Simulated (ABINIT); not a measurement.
# What self-consistency adds to GW gaps

How far do iterated schemes move the gap beyond G0W0, and is the step the same for all crystals?

Gaps and energies not marked as measured are computed: ABINIT 10.8.3, plane waves, norm-conserving files.

In doubt: a PseudoDojo file used here is known to give poor structures and forces (in some of the runs), which bears on pressures, cells, forces and phonons.

## 1. Method

Loops that did not settle are left out of this table. Each loop was run until the gap settled to 0.01 to 0.02 eV. evGW0 updates the levels in G alone, evGW those in G and W, QSGW levels and orbitals. Where a scheme ran at other bands or cutoff, its change from its own G0W0 step is added to the G0W0 column.

One of the inputs, for CuCl (R3m):

```
acell 3*1.0 Angstrom
rprim 
  1.917158992637 1.106872260478 3.068559507900
  -1.917158992637 1.106872260478 3.068559507900
  -0.000000000000 -2.213744520957 3.068559507900
ntypat 2
znucl 29 17
natom 2
typat 1 2
xred 
  0.987294000000 0.987294000000 0.987294000000
  0.245706000000 0.245706000000 0.245706000000
pp_dirpath "pseudos"
pseudos "Cu.upf, Cl.upf"
ecut 38
ngkpt 4 4 4
nshiftk 1
shiftk 0 0 0
kptopt 1
chksymbreak 0
istwfk *1
occopt 1
irdwfk 1
optdriver 4
nband 49
gwcalctyp 0
ecutsigx 38
symsigma 1
nkptgw 1
kptgw 
  0.0000000000 0.0000000000 0.0000000000
bdgw 
  12 16
ecuteps 3.9
irdscr 1
ppmodel 1
indata_prefix "in"
outdata_prefix "out"
tmpdata_prefix "tmp"
```

## 2. The crystals

| crystal | space group | atoms | Å³/atom | start | mesh | bands | screening cutoff (eV) |
| --- | --- | --- | --- | --- | --- | --- | --- |
| CuCl (R3m) | R3m | 2 | 19.5 | LDA | 4×4×4 | 49 | 106.1 |
| Rb2Te (Fm-3m) | Fm-3m | 3 | 52.3 | LDA | 2×2×2 | 166 | 106.1 |
| CdS (Hawleyite) | F-43m | 2 | 24.8 | PBE | 4×4×4 | 142 | 163.3 |
| Li3OBr (Pm-3m) | Pm-3m | 5 | 12.3 | LDA | 2×2×2 | 51 | 106.1 |
| MgO (Fm-3m) | Fm-3m | 2 | 9.2 | PBE | 4×4×4 | 21 | 108.8 |
| BiTeI (P3m1) | P3m1 | 3 | 37.3 | LDA | 3×3×2 | 241 | 130.6 |
| K2LiAlH6 (Fm-3m) | Fm-3m | 10 | 11.7 | LDA | 2×2×2 | 92 | 106.1 |

## 3. Gaps on the mesh

In eV.

| crystal | start | G0W0 | evGW0 | evGW | QSGW |
| --- | --- | --- | --- | --- | --- |
| CuCl (R3m) | 0.40 | 1.54 | 1.78 | 2.49 | 2.69 |
| Rb2Te (Fm-3m) | 1.65 | 2.91 | 3.10 | 3.49 | 3.53 |
| CdS (Hawleyite) | 1.14 | 2.10 | 2.25 | 2.55 | 2.61 |
| Li3OBr (Pm-3m) | 4.25 | 5.98 | 6.26 | 6.85 | 6.94 |
| MgO (Fm-3m) | 4.89 | 7.08 | 7.43 | 8.16 | 8.56 |
| BiTeI (P3m1) | 1.11 | 1.59 | 1.65 | 1.75 | 1.81 |
| K2LiAlH6 (Fm-3m) | 2.15 | 4.10 | 4.35 | 4.72 | 5.00 |

## 4. Differences

| treatment | crystals | mean change from G0W0 (eV) | least | most | mean change (% of the gap) |
| --- | --- | --- | --- | --- | --- |
| evGW0 | 7 | +0.22 | +0.06 | +0.34 | +7 |
| evGW | 7 | +0.67 | +0.16 | +1.08 | +23 |
| QSGW | 7 | +0.83 | +0.22 | +1.48 | +28 |

## 5. Results

```json
{
  "crystals": "7",
  "nearest to G0W0": "evGW0, +0.22 eV on average",
  "farthest from G0W0": "QSGW, +0.83 eV on average"
}
```

In words: Against G0W0 the mean changes are +0.22 eV (evGW0), +0.67 eV (evGW) and +0.83 eV (QSGW). Updating W usually weakens the screening, since the gap it sees is wider. Relative to its gap, CuCl (R3m) responds most to QSGW: +1.16 eV on 1.54 eV. For evGW0 the change grows with the gap (correlation 0.81). Vertex terms are left out. For CuCl: a d shell, filled or nearly so, lies near the gap. One-shot GW converges very slowly in bands there, not always from below, and on a semilocal start the gap tends to come out low; starts rich in exact exchange can overshoot instead. In the updated screening the q = 0 part is built from Kohn-Sham bands under a rigid shift, the other q from the quasiparticle levels. For BiTeI, CdS, Li3BrO and Rb2Te: the many-body steps are scalar-relativistic: spin-orbit coupling is not in them. For BiTeI: where an edge is built on 6p states of lead, bismuth or thallium, scalar-relativistic gaps usually stand too wide, by a few tenths to over one eV.

Wall times in the study that this comes from, which may hold more runs than are used here (ABINIT), on shared hosts:

| run | level | formula | atoms | k-mesh | cutoff | bands | screening cutoff | frequencies | hardware | runs | wall time |
| --- | --- | --- | --- | --- | --- | --- | --- | --- | --- | --- | --- |
| SCF | LDA | K2LiAlH6 | 10 | 6×6×6 | 33 Ha | – | – | – | 4 MPI ranks of Arm Neoverse V1 | 1 | 34 s |
| bands | LDA | K2LiAlH6 | 10 | – | 33 Ha | – | – | – | 4 MPI ranks of Arm Neoverse V1 | 1 | 35 s |
| states at fixed density | LDA | K2LiAlH6 | 10 | 2×2×2 | 33 Ha | 69 | – | – | 4 MPI ranks of Arm Neoverse V1 | 1 | 19 s |
| screening | LDA | K2LiAlH6 | 10 | 2×2×2 | 33 Ha | 63 | 3.2 Ha | plasmon pole | 4 MPI ranks of Arm Neoverse V1 | 1 | 7.8 s |
| G0W0 self-energy | LDA | K2LiAlH6 | 10 | 2×2×2 | 33 Ha | 63 | 3.2 Ha | plasmon pole | 4 MPI ranks of Arm Neoverse V1 | 1 | 5.4 s |
| QSGW self-energy, one cycle | LDA | K2LiAlH6 | 10 | 2×2×2 | 33 Ha | 63 | 3.2 Ha | plasmon pole | 4 MPI ranks of Arm Neoverse V1 | 8 | 19 to 20 s each |
| screening, one cycle | LDA | K2LiAlH6 | 10 | 2×2×2 | 33 Ha | 63 | 3.2 Ha | plasmon pole | 4 MPI ranks of Arm Neoverse V1 | 14 | 4.5 to 6.9 s each |
| SCF | LDA | K2LiAlH6 | 10 | 6×6×6 | 33 Ha | – | – | – | 4 MPI ranks of Arm Neoverse N1 | 1 | 54 s |
| bands | LDA | K2LiAlH6 | 10 | – | 33 Ha | – | – | – | 4 MPI ranks of Arm Neoverse N1 | 1 | 54 s |
| states at fixed density | LDA | K2LiAlH6 | 10 | 2×2×2 | 33 Ha | 100 | – | – | 4 MPI ranks of Arm Neoverse N1 | 1 | 45 s |
| screening | LDA | K2LiAlH6 | 10 | 2×2×2 | 33 Ha | 92 | 3.9 Ha | plasmon pole | 4 MPI ranks of Arm Neoverse N1 | 1 | 18 s |
| G0W0 self-energy | LDA | K2LiAlH6 | 10 | 2×2×2 | 33 Ha | 92 | 3.9 Ha | plasmon pole | 4 MPI ranks of Arm Neoverse N1 | 1 | 12 s |
| evGW0 self-energy, one cycle | LDA | K2LiAlH6 | 10 | 2×2×2 | 33 Ha | 92 | 3.9 Ha | plasmon pole | 4 MPI ranks of Arm Neoverse N1 | 4 | 27 s each |
| screening, one cycle | LDA | K2LiAlH6 | 10 | 2×2×2 | 33 Ha | 92 | 3.9 Ha | plasmon pole | 4 MPI ranks of Arm Neoverse N1 | 6 | 8.5 to 14 s each |
| evGW self-energy, one cycle | LDA | K2LiAlH6 | 10 | 2×2×2 | 33 Ha | 92 | 3.9 Ha | plasmon pole | 4 MPI ranks of Arm Neoverse N1 | 3 | 27 s each |
| SCF | LDA | BiTeI; Rb2Te; CuCl | 2 to 3 | 4×4×4 to 6×6×6 | 38 Ha to 39 Ha | – | – | – | 8 MPI ranks of Arm Neoverse N1 | 4 | 21 s to 2 min each |
| bands | LDA | BiTeI; Rb2Te; CuCl | 2 to 3 | – | 38 Ha to 39 Ha | – | – | – | 8 MPI ranks of Arm Neoverse N1 | 4 | 18 s to 2.2 min each |
| states at fixed density | LDA | BiTeI; Rb2Te; CuCl | 2 to 3 | 2×2×2 to 4×4×4 | 38 Ha to 39 Ha | 53 to 265 | – | – | 8 MPI ranks of Arm Neoverse N1 | 4 | 18 s to 3.8 min each |
| screening | LDA | BiTeI; Rb2Te; CuCl | 2 to 3 | 2×2×2 to 4×4×4 | 38 Ha to 39 Ha | 49 to 241 | 3.9 Ha to 4.8 Ha | plasmon pole | 8 MPI ranks of Arm Neoverse N1 | 4 | 38 s to 2.6 min each |
| G0W0 self-energy | LDA | BiTeI; Rb2Te; CuCl | 2 to 3 | 2×2×2 to 4×4×4 | 38 Ha to 39 Ha | 49 to 241 | 3.9 Ha to 4.8 Ha | plasmon pole | 8 MPI ranks of Arm Neoverse N1 | 4 | 4.6 to 36 s each |
| QSGW self-energy, one cycle | LDA | BiTeI | 3 | 3×3×2 | 39 Ha | 116 | 4 Ha | plasmon pole | 8 MPI ranks of Arm Neoverse N1 | 6 | 2 to 2.7 min each |
| screening, one cycle | LDA | BiTeI; Rb2Te; CuCl | 2 to 3 | 2×2×2 to 4×4×4 | 38 Ha to 39 Ha | 49 to 241 | 3.9 Ha to 4.8 Ha | plasmon pole | 8 MPI ranks of Arm Neoverse N1 | 28 | 5.4 s to 2 min each |
| evGW0 self-energy, one cycle | LDA | BiTeI; Rb2Te; CuCl | 2 to 3 | 2×2×2 to 4×4×4 | 38 Ha to 39 Ha | 49 to 241 | 3.9 Ha to 4.8 Ha | plasmon pole | 8 MPI ranks of Arm Neoverse N1 | 10 | 66 s to 4.7 min each |
| evGW self-energy, one cycle | LDA | BiTeI; Rb2Te; CuCl | 2 to 3 | 2×2×2 to 4×4×4 | 38 Ha to 39 Ha | 49 to 241 | 3.9 Ha to 4.8 Ha | plasmon pole | 8 MPI ranks of Arm Neoverse N1 | 9 | 66 s to 4.8 min each |
| SCF | PBE | MgO | 2 | 8×8×8 | 38 Ha | – | – | – | 8 MPI ranks of AMD EPYC 7B13 (Zen 3) | 1 | 3.3 s |
| bands | PBE | MgO | 2 | – | 38 Ha | – | – | – | 8 MPI ranks of AMD EPYC 7B13 (Zen 3) | 1 | 2.9 s |
| states at fixed density | PBE | MgO | 2 | 6×6×6 | 38 Ha | 152 | – | – | 8 MPI ranks of AMD EPYC 7B13 (Zen 3) | 1 | 4.8 s |
| screening | PBE | MgO | 2 | 6×6×6 | 38 Ha | 144 | 13.2 Ha | plasmon pole | 8 MPI ranks of AMD EPYC 7B13 (Zen 3) | 1 | 45 s |
| G0W0 self-energy | PBE | MgO | 2 | 6×6×6 | 38 Ha | 144 | 13.2 Ha | plasmon pole | 8 MPI ranks of AMD EPYC 7B13 (Zen 3) | 1 | 26 s |
| evGW0 self-energy, one cycle | PBE | MgO | 2 | 6×6×6 | 38 Ha | 144 | 13.2 Ha | plasmon pole | 8 MPI ranks of AMD EPYC 7B13 (Zen 3) | 3 | 21 min each |
| screening, one cycle | PBE | MgO | 2 | 6×6×6 | 38 Ha | 144 | 13.2 Ha | plasmon pole | 8 MPI ranks of AMD EPYC 7B13 (Zen 3) | 4 | 3.7 to 45 s each |
| evGW self-energy, one cycle | PBE | MgO | 2 | 6×6×6 | 38 Ha | 144 | 13.2 Ha | plasmon pole | 8 MPI ranks of AMD EPYC 7B13 (Zen 3) | 1 | 21 min |
| SCF | PBE | MgO | 2 | 8×8×8 | 38 Ha | – | – | – | 8 MPI ranks of Arm Neoverse N1 | 1 | 4.7 s |
| bands | PBE | MgO | 2 | – | 38 Ha | – | – | – | 8 MPI ranks of Arm Neoverse N1 | 1 | 4.5 s |
| states at fixed density | PBE | MgO | 2 | 6×6×6 | 38 Ha | 100 | – | – | 8 MPI ranks of Arm Neoverse N1 | 1 | 15 s |
| screening | PBE | MgO | 2 | 6×6×6 | 38 Ha | 92 | 8 Ha | plasmon pole | 8 MPI ranks of Arm Neoverse N1 | 1 | 69 s |
| G0W0 self-energy | PBE | MgO | 2 | 6×6×6 | 38 Ha | 92 | 8 Ha | plasmon pole | 8 MPI ranks of Arm Neoverse N1 | 1 | 5.2 s |
| QSGW self-energy, one cycle | PBE | MgO | 2 | 6×6×6 | 38 Ha | 92 | 8 Ha | plasmon pole | 8 MPI ranks of Arm Neoverse N1 | 8 | 8 to 12 min each |
| screening, one cycle | PBE | MgO | 2 | 6×6×6 | 38 Ha | 92 | 8 Ha | plasmon pole | 8 MPI ranks of Arm Neoverse N1 | 14 | 4.3 s to 1.9 min each |
| SCF | PBE | MgO | 2 | 8×8×8 | 38 Ha | – | – | – | 4 MPI ranks of Intel Xeon Platinum 8488C (Sapphire Rapids) | 1 | 4.5 s |
| bands | PBE | MgO | 2 | – | 38 Ha | – | – | – | 4 MPI ranks of Intel Xeon Platinum 8488C (Sapphire Rapids) | 1 | 3.6 s |
| states at fixed density | PBE | MgO | 2 | 4×4×4 | 38 Ha | 34 | – | – | 4 MPI ranks of Intel Xeon Platinum 8488C (Sapphire Rapids) | 1 | 2.6 s |
| screening | PBE | MgO | 2 | 4×4×4 | 38 Ha | 30 | 4.8 Ha | plasmon pole | 4 MPI ranks of Intel Xeon Platinum 8488C (Sapphire Rapids) | 1 | 3.6 s |
| G0W0 self-energy | PBE | MgO | 2 | 4×4×4 | 38 Ha | 30 | 4.8 Ha | plasmon pole | 4 MPI ranks of Intel Xeon Platinum 8488C (Sapphire Rapids) | 1 | 2 s |
| evGW0 self-energy, one cycle | PBE | MgO | 2 | 4×4×4 | 38 Ha | 30 | 4.8 Ha | plasmon pole | 4 MPI ranks of Intel Xeon Platinum 8488C (Sapphire Rapids) | 3 | 11 s each |
| screening, one cycle | PBE | MgO | 2 | 4×4×4 | 38 Ha | 30 | 4.8 Ha | plasmon pole | 4 MPI ranks of Intel Xeon Platinum 8488C (Sapphire Rapids) | 8 | 1.9 to 3.6 s each |
| evGW self-energy, one cycle | PBE | MgO | 2 | 4×4×4 | 38 Ha | 30 | 4.8 Ha | plasmon pole | 4 MPI ranks of Intel Xeon Platinum 8488C (Sapphire Rapids) | 4 | 11 s each |
| SCF | PBE | MgO | 2 | 8×8×8 | 38 Ha | – | – | – | 4 MPI ranks of AMD EPYC 7571 | 1 | 9.4 s |
| bands | PBE | MgO | 2 | – | 38 Ha | – | – | – | 4 MPI ranks of AMD EPYC 7571 | 1 | 7.7 s |
| states at fixed density | PBE | MgO | 2 | 4×4×4 | 38 Ha | 25 | – | – | 4 MPI ranks of AMD EPYC 7571 | 1 | 4.7 s |
| screening | PBE | MgO | 2 | 4×4×4 | 38 Ha | 21 | 4 Ha | plasmon pole | 4 MPI ranks of AMD EPYC 7571 | 1 | 7.1 s |
| G0W0 self-energy | PBE | MgO | 2 | 4×4×4 | 38 Ha | 21 | 4 Ha | plasmon pole | 4 MPI ranks of AMD EPYC 7571 | 1 | 4.4 s |
| QSGW self-energy, one cycle | PBE | MgO | 2 | 4×4×4 | 38 Ha | 21 | 4 Ha | plasmon pole | 4 MPI ranks of AMD EPYC 7571 | 9 | 42 to 56 s each |
| screening, one cycle | PBE | MgO | 2 | 4×4×4 | 38 Ha | 21 | 4 Ha | plasmon pole | 4 MPI ranks of AMD EPYC 7571 | 16 | 4.1 to 8 s each |
| SCF | LDA | Li3BrO | 5 | 6×6×6 | 36 Ha | – | – | – | 4 MPI ranks of Intel Xeon Platinum 8488C (Sapphire Rapids) | 1 | 13 s |
| bands | LDA | Li3BrO | 5 | – | 36 Ha | – | – | – | 4 MPI ranks of Intel Xeon Platinum 8488C (Sapphire Rapids) | 1 | 16 s |
| states at fixed density | LDA | Li3BrO | 5 | 2×2×2 | 36 Ha | 40 | – | – | 4 MPI ranks of Intel Xeon Platinum 8488C (Sapphire Rapids) | 1 | 4.8 s |
| screening | LDA | Li3BrO | 5 | 2×2×2 | 36 Ha | 36 | 3.2 Ha | plasmon pole | 4 MPI ranks of Intel Xeon Platinum 8488C (Sapphire Rapids) | 1 | 3.4 s |
| G0W0 self-energy | LDA | Li3BrO | 5 | 2×2×2 | 36 Ha | 36 | 3.2 Ha | plasmon pole | 4 MPI ranks of Intel Xeon Platinum 8488C (Sapphire Rapids) | 1 | 3.1 s |
| QSGW self-energy, one cycle | LDA | Li3BrO | 5 | 2×2×2 | 36 Ha | 36 | 3.2 Ha | plasmon pole | 4 MPI ranks of Intel Xeon Platinum 8488C (Sapphire Rapids) | 7 | 7.2 to 7.4 s each |
| screening, one cycle | LDA | Li3BrO | 5 | 2×2×2 | 36 Ha | 36 | 3.2 Ha | plasmon pole | 4 MPI ranks of Intel Xeon Platinum 8488C (Sapphire Rapids) | 12 | 2.6 to 3 s each |
| SCF | LDA | Li3BrO | 5 | 6×6×6 | 36 Ha | – | – | – | 4 MPI ranks of Arm Neoverse V2 | 1 | 14 s |
| bands | LDA | Li3BrO | 5 | – | 36 Ha | – | – | – | 4 MPI ranks of Arm Neoverse V2 | 1 | 17 s |
| states at fixed density | LDA | Li3BrO | 5 | 2×2×2 | 36 Ha | 55 | – | – | 4 MPI ranks of Arm Neoverse V2 | 1 | 9.1 s |
| screening | LDA | Li3BrO | 5 | 2×2×2 | 36 Ha | 51 | 3.9 Ha | plasmon pole | 4 MPI ranks of Arm Neoverse V2 | 1 | 3.8 s |
| G0W0 self-energy | LDA | Li3BrO | 5 | 2×2×2 | 36 Ha | 51 | 3.9 Ha | plasmon pole | 4 MPI ranks of Arm Neoverse V2 | 1 | 3.4 s |
| evGW0 self-energy, one cycle | LDA | Li3BrO | 5 | 2×2×2 | 36 Ha | 51 | 3.9 Ha | plasmon pole | 4 MPI ranks of Arm Neoverse V2 | 3 | 9.3 to 9.7 s each |
| screening, one cycle | LDA | Li3BrO | 5 | 2×2×2 | 36 Ha | 51 | 3.9 Ha | plasmon pole | 4 MPI ranks of Arm Neoverse V2 | 8 | 2.8 to 3.4 s each |
| evGW self-energy, one cycle | LDA | Li3BrO | 5 | 2×2×2 | 36 Ha | 51 | 3.9 Ha | plasmon pole | 4 MPI ranks of Arm Neoverse V2 | 4 | 9.5 to 9.8 s each |
| SCF | PBE | CdS | 2 | 6×6×6 | 47 Ha | – | – | – | 4 MPI ranks of Arm Neoverse V1 | 1 | 22 s |
| bands | PBE | CdS | 2 | – | 47 Ha | – | – | – | 4 MPI ranks of Arm Neoverse V1 | 1 | 31 s |
| states at fixed density | PBE | CdS | 2 | 4×4×4 | 47 Ha | 162 | – | – | 4 MPI ranks of Arm Neoverse V1 | 1 | 77 s |
| screening | PBE | CdS | 2 | 4×4×4 | 47 Ha | 148 | 6 Ha | plasmon pole | 4 MPI ranks of Arm Neoverse V1 | 1 | 78 s |
| G0W0 self-energy | PBE | CdS | 2 | 4×4×4 | 47 Ha | 148 | 6 Ha | plasmon pole | 4 MPI ranks of Arm Neoverse V1 | 1 | 11 s |
| evGW0 self-energy, one cycle | PBE | CdS | 2 | 4×4×4 | 47 Ha | 148 | 6 Ha | plasmon pole | 4 MPI ranks of Arm Neoverse V1 | 3 | 6.6 min each |
| screening, one cycle | PBE | CdS | 2 | 4×4×4 | 47 Ha | 148 | 6 Ha | plasmon pole | 4 MPI ranks of Arm Neoverse V1 | 6 | 12 to 68 s each |
| evGW self-energy, one cycle | PBE | CdS | 2 | 4×4×4 | 47 Ha | 148 | 6 Ha | plasmon pole | 4 MPI ranks of Arm Neoverse V1 | 3 | 6.6 min each |
| SCF | PBE | CdS | 2 | 6×6×6 | 47 Ha | – | – | – | 4 MPI ranks of Intel Xeon Platinum 8375C at 2.90GHz (Ice Lake) | 1 | 19 s |
| bands | PBE | CdS | 2 | – | 47 Ha | – | – | – | 4 MPI ranks of Intel Xeon Platinum 8375C at 2.90GHz (Ice Lake) | 1 | 26 s |
| states at fixed density | PBE | CdS | 2 | 4×4×4 | 47 Ha | 105 | – | – | 4 MPI ranks of Intel Xeon Platinum 8375C at 2.90GHz (Ice Lake) | 1 | 46 s |
| screening | PBE | CdS | 2 | 4×4×4 | 47 Ha | 97 | 5 Ha | plasmon pole | 4 MPI ranks of Intel Xeon Platinum 8375C at 2.90GHz (Ice Lake) | 1 | 34 s |
| G0W0 self-energy | PBE | CdS | 2 | 4×4×4 | 47 Ha | 97 | 5 Ha | plasmon pole | 4 MPI ranks of Intel Xeon Platinum 8375C at 2.90GHz (Ice Lake) | 1 | 7.3 s |
| QSGW self-energy, one cycle | PBE | CdS | 2 | 4×4×4 | 47 Ha | 97 | 5 Ha | plasmon pole | 4 MPI ranks of Intel Xeon Platinum 8375C at 2.90GHz (Ice Lake) | 5 | 4.3 to 5.6 min each |
| screening, one cycle | PBE | CdS | 2 | 4×4×4 | 47 Ha | 97 | 5 Ha | plasmon pole | 4 MPI ranks of Intel Xeon Platinum 8375C at 2.90GHz (Ice Lake) | 8 | 8.4 to 42 s each |
| SCF | PBE | CdS | 2 | 6×6×6 | 47 Ha | – | – | – | 4 MPI ranks of Intel Xeon 6975P-C (Granite Rapids) | 1 | 13 s |
| bands | PBE | CdS | 2 | – | 47 Ha | – | – | – | 4 MPI ranks of Intel Xeon 6975P-C (Granite Rapids) | 1 | 19 s |
| states at fixed density | PBE | CdS | 2 | 4×4×4 | 47 Ha | 101 | – | – | 4 MPI ranks of Intel Xeon 6975P-C (Granite Rapids) | 1 | 26 s |
| screening | PBE | CdS | 2 | 4×4×4 | 47 Ha | 93 | 5 Ha | plasmon pole | 4 MPI ranks of Intel Xeon 6975P-C (Granite Rapids) | 1 | 19 s |
| G0W0 self-energy | PBE | CdS | 2 | 4×4×4 | 47 Ha | 93 | 5 Ha | plasmon pole | 4 MPI ranks of Intel Xeon 6975P-C (Granite Rapids) | 1 | 3.8 s |
| QSGW self-energy, one cycle | PBE | CdS | 2 | 4×4×4 | 47 Ha | 93 | 5 Ha | plasmon pole | 4 MPI ranks of Intel Xeon 6975P-C (Granite Rapids) | 5 | 2.6 to 2.7 min each |
| screening, one cycle | PBE | CdS | 2 | 4×4×4 | 47 Ha | 93 | 5 Ha | plasmon pole | 4 MPI ranks of Intel Xeon 6975P-C (Granite Rapids) | 8 | 4.3 to 16 s each |
| SCF | PBE | CdS | 2 | 6×6×6 | 47 Ha | – | – | – | 8 MPI ranks of AMD EPYC 9R45 (Zen 5) | 1 | 5.7 s |
| bands | PBE | CdS | 2 | – | 47 Ha | – | – | – | 8 MPI ranks of AMD EPYC 9R45 (Zen 5) | 1 | 8.7 s |
| states at fixed density | PBE | CdS | 2 | 4×4×4 | 47 Ha | 150 | – | – | 8 MPI ranks of AMD EPYC 9R45 (Zen 5) | 1 | 35 s |
| screening | PBE | CdS | 2 | 4×4×4 | 47 Ha | 142 | 6 Ha | plasmon pole | 8 MPI ranks of AMD EPYC 9R45 (Zen 5) | 1 | 14 s |
| G0W0 self-energy | PBE | CdS | 2 | 4×4×4 | 47 Ha | 142 | 6 Ha | plasmon pole | 8 MPI ranks of AMD EPYC 9R45 (Zen 5) | 1 | 4.1 s |
| evGW0 self-energy, one cycle | PBE | CdS | 2 | 4×4×4 | 47 Ha | 142 | 6 Ha | plasmon pole | 8 MPI ranks of AMD EPYC 9R45 (Zen 5) | 4 | 1.7 min each |
| screening, one cycle | PBE | CdS | 2 | 4×4×4 | 47 Ha | 142 | 6 Ha | plasmon pole | 8 MPI ranks of AMD EPYC 9R45 (Zen 5) | 6 | 3.6 to 12 s each |
| evGW self-energy, one cycle | PBE | CdS | 2 | 4×4×4 | 47 Ha | 142 | 6 Ha | plasmon pole | 8 MPI ranks of AMD EPYC 9R45 (Zen 5) | 3 | 1.7 min each |
| SCF | LDA | Rb2Te | 3 | 4×4×4 | 39 Ha | – | – | – | 8 MPI ranks of Arm Neoverse V2 | 1 | 21 s |
| bands | LDA | Rb2Te | 3 | – | 39 Ha | – | – | – | 8 MPI ranks of Arm Neoverse V2 | 1 | 63 s |
| states at fixed density | LDA | Rb2Te | 3 | 2×2×2 | 39 Ha | 121 | – | – | 8 MPI ranks of Arm Neoverse V2 | 1 | 47 s |
| screening | LDA | Rb2Te | 3 | 2×2×2 | 39 Ha | 111 | 3.2 Ha | plasmon pole | 8 MPI ranks of Arm Neoverse V2 | 1 | 9.7 s |
| G0W0 self-energy | LDA | Rb2Te | 3 | 2×2×2 | 39 Ha | 111 | 3.2 Ha | plasmon pole | 8 MPI ranks of Arm Neoverse V2 | 1 | 5.8 s |
| QSGW self-energy, one cycle | LDA | Rb2Te | 3 | 2×2×2 | 39 Ha | 111 | 3.2 Ha | plasmon pole | 8 MPI ranks of Arm Neoverse V2 | 5 | 20 s each |
| screening, one cycle | LDA | Rb2Te | 3 | 2×2×2 | 39 Ha | 111 | 3.2 Ha | plasmon pole | 8 MPI ranks of Arm Neoverse V2 | 8 | 5.3 to 7.4 s each |
| SCF | LDA | CuCl | 2 | 6×6×6 | 38 Ha | – | – | – | 8 MPI ranks of Arm Neoverse V1 | 1 | 13 s |
| bands | LDA | CuCl | 2 | – | 38 Ha | – | – | – | 8 MPI ranks of Arm Neoverse V1 | 1 | 11 s |
| states at fixed density | LDA | CuCl | 2 | 4×4×4 | 38 Ha | 39 | – | – | 8 MPI ranks of Arm Neoverse V1 | 1 | 6.4 s |
| screening | LDA | CuCl | 2 | 4×4×4 | 38 Ha | 35 | 3.2 Ha | plasmon pole | 8 MPI ranks of Arm Neoverse V1 | 1 | 6.3 s |
| G0W0 self-energy | LDA | CuCl | 2 | 4×4×4 | 38 Ha | 35 | 3.2 Ha | plasmon pole | 8 MPI ranks of Arm Neoverse V1 | 1 | 2.6 s |
| QSGW self-energy, one cycle | LDA | CuCl | 2 | 4×4×4 | 38 Ha | 35 | 3.2 Ha | plasmon pole | 8 MPI ranks of Arm Neoverse V1 | 9 | 38 to 40 s each |
| screening, one cycle | LDA | CuCl | 2 | 4×4×4 | 38 Ha | 35 | 3.2 Ha | plasmon pole | 8 MPI ranks of Arm Neoverse V1 | 16 | 3 to 5.7 s each |

Each time is that of one step. Some steps read the files of earlier runs, which need not all be listed here.

[Logs are printed without paths, hosts, clocks, repeated set-up lines and the standing remarks that a program may print on its own settings, such as how far it seeks lower states.]

[Left out beforehand: crystals with runaway screening, known faults of the files or negative or very small gaps, and measured values struck by readers.]

[Hosts, paths, dates, database ids (printed as entryN), source tags and the programs' standing remarks are cut or masked in the printed files.]
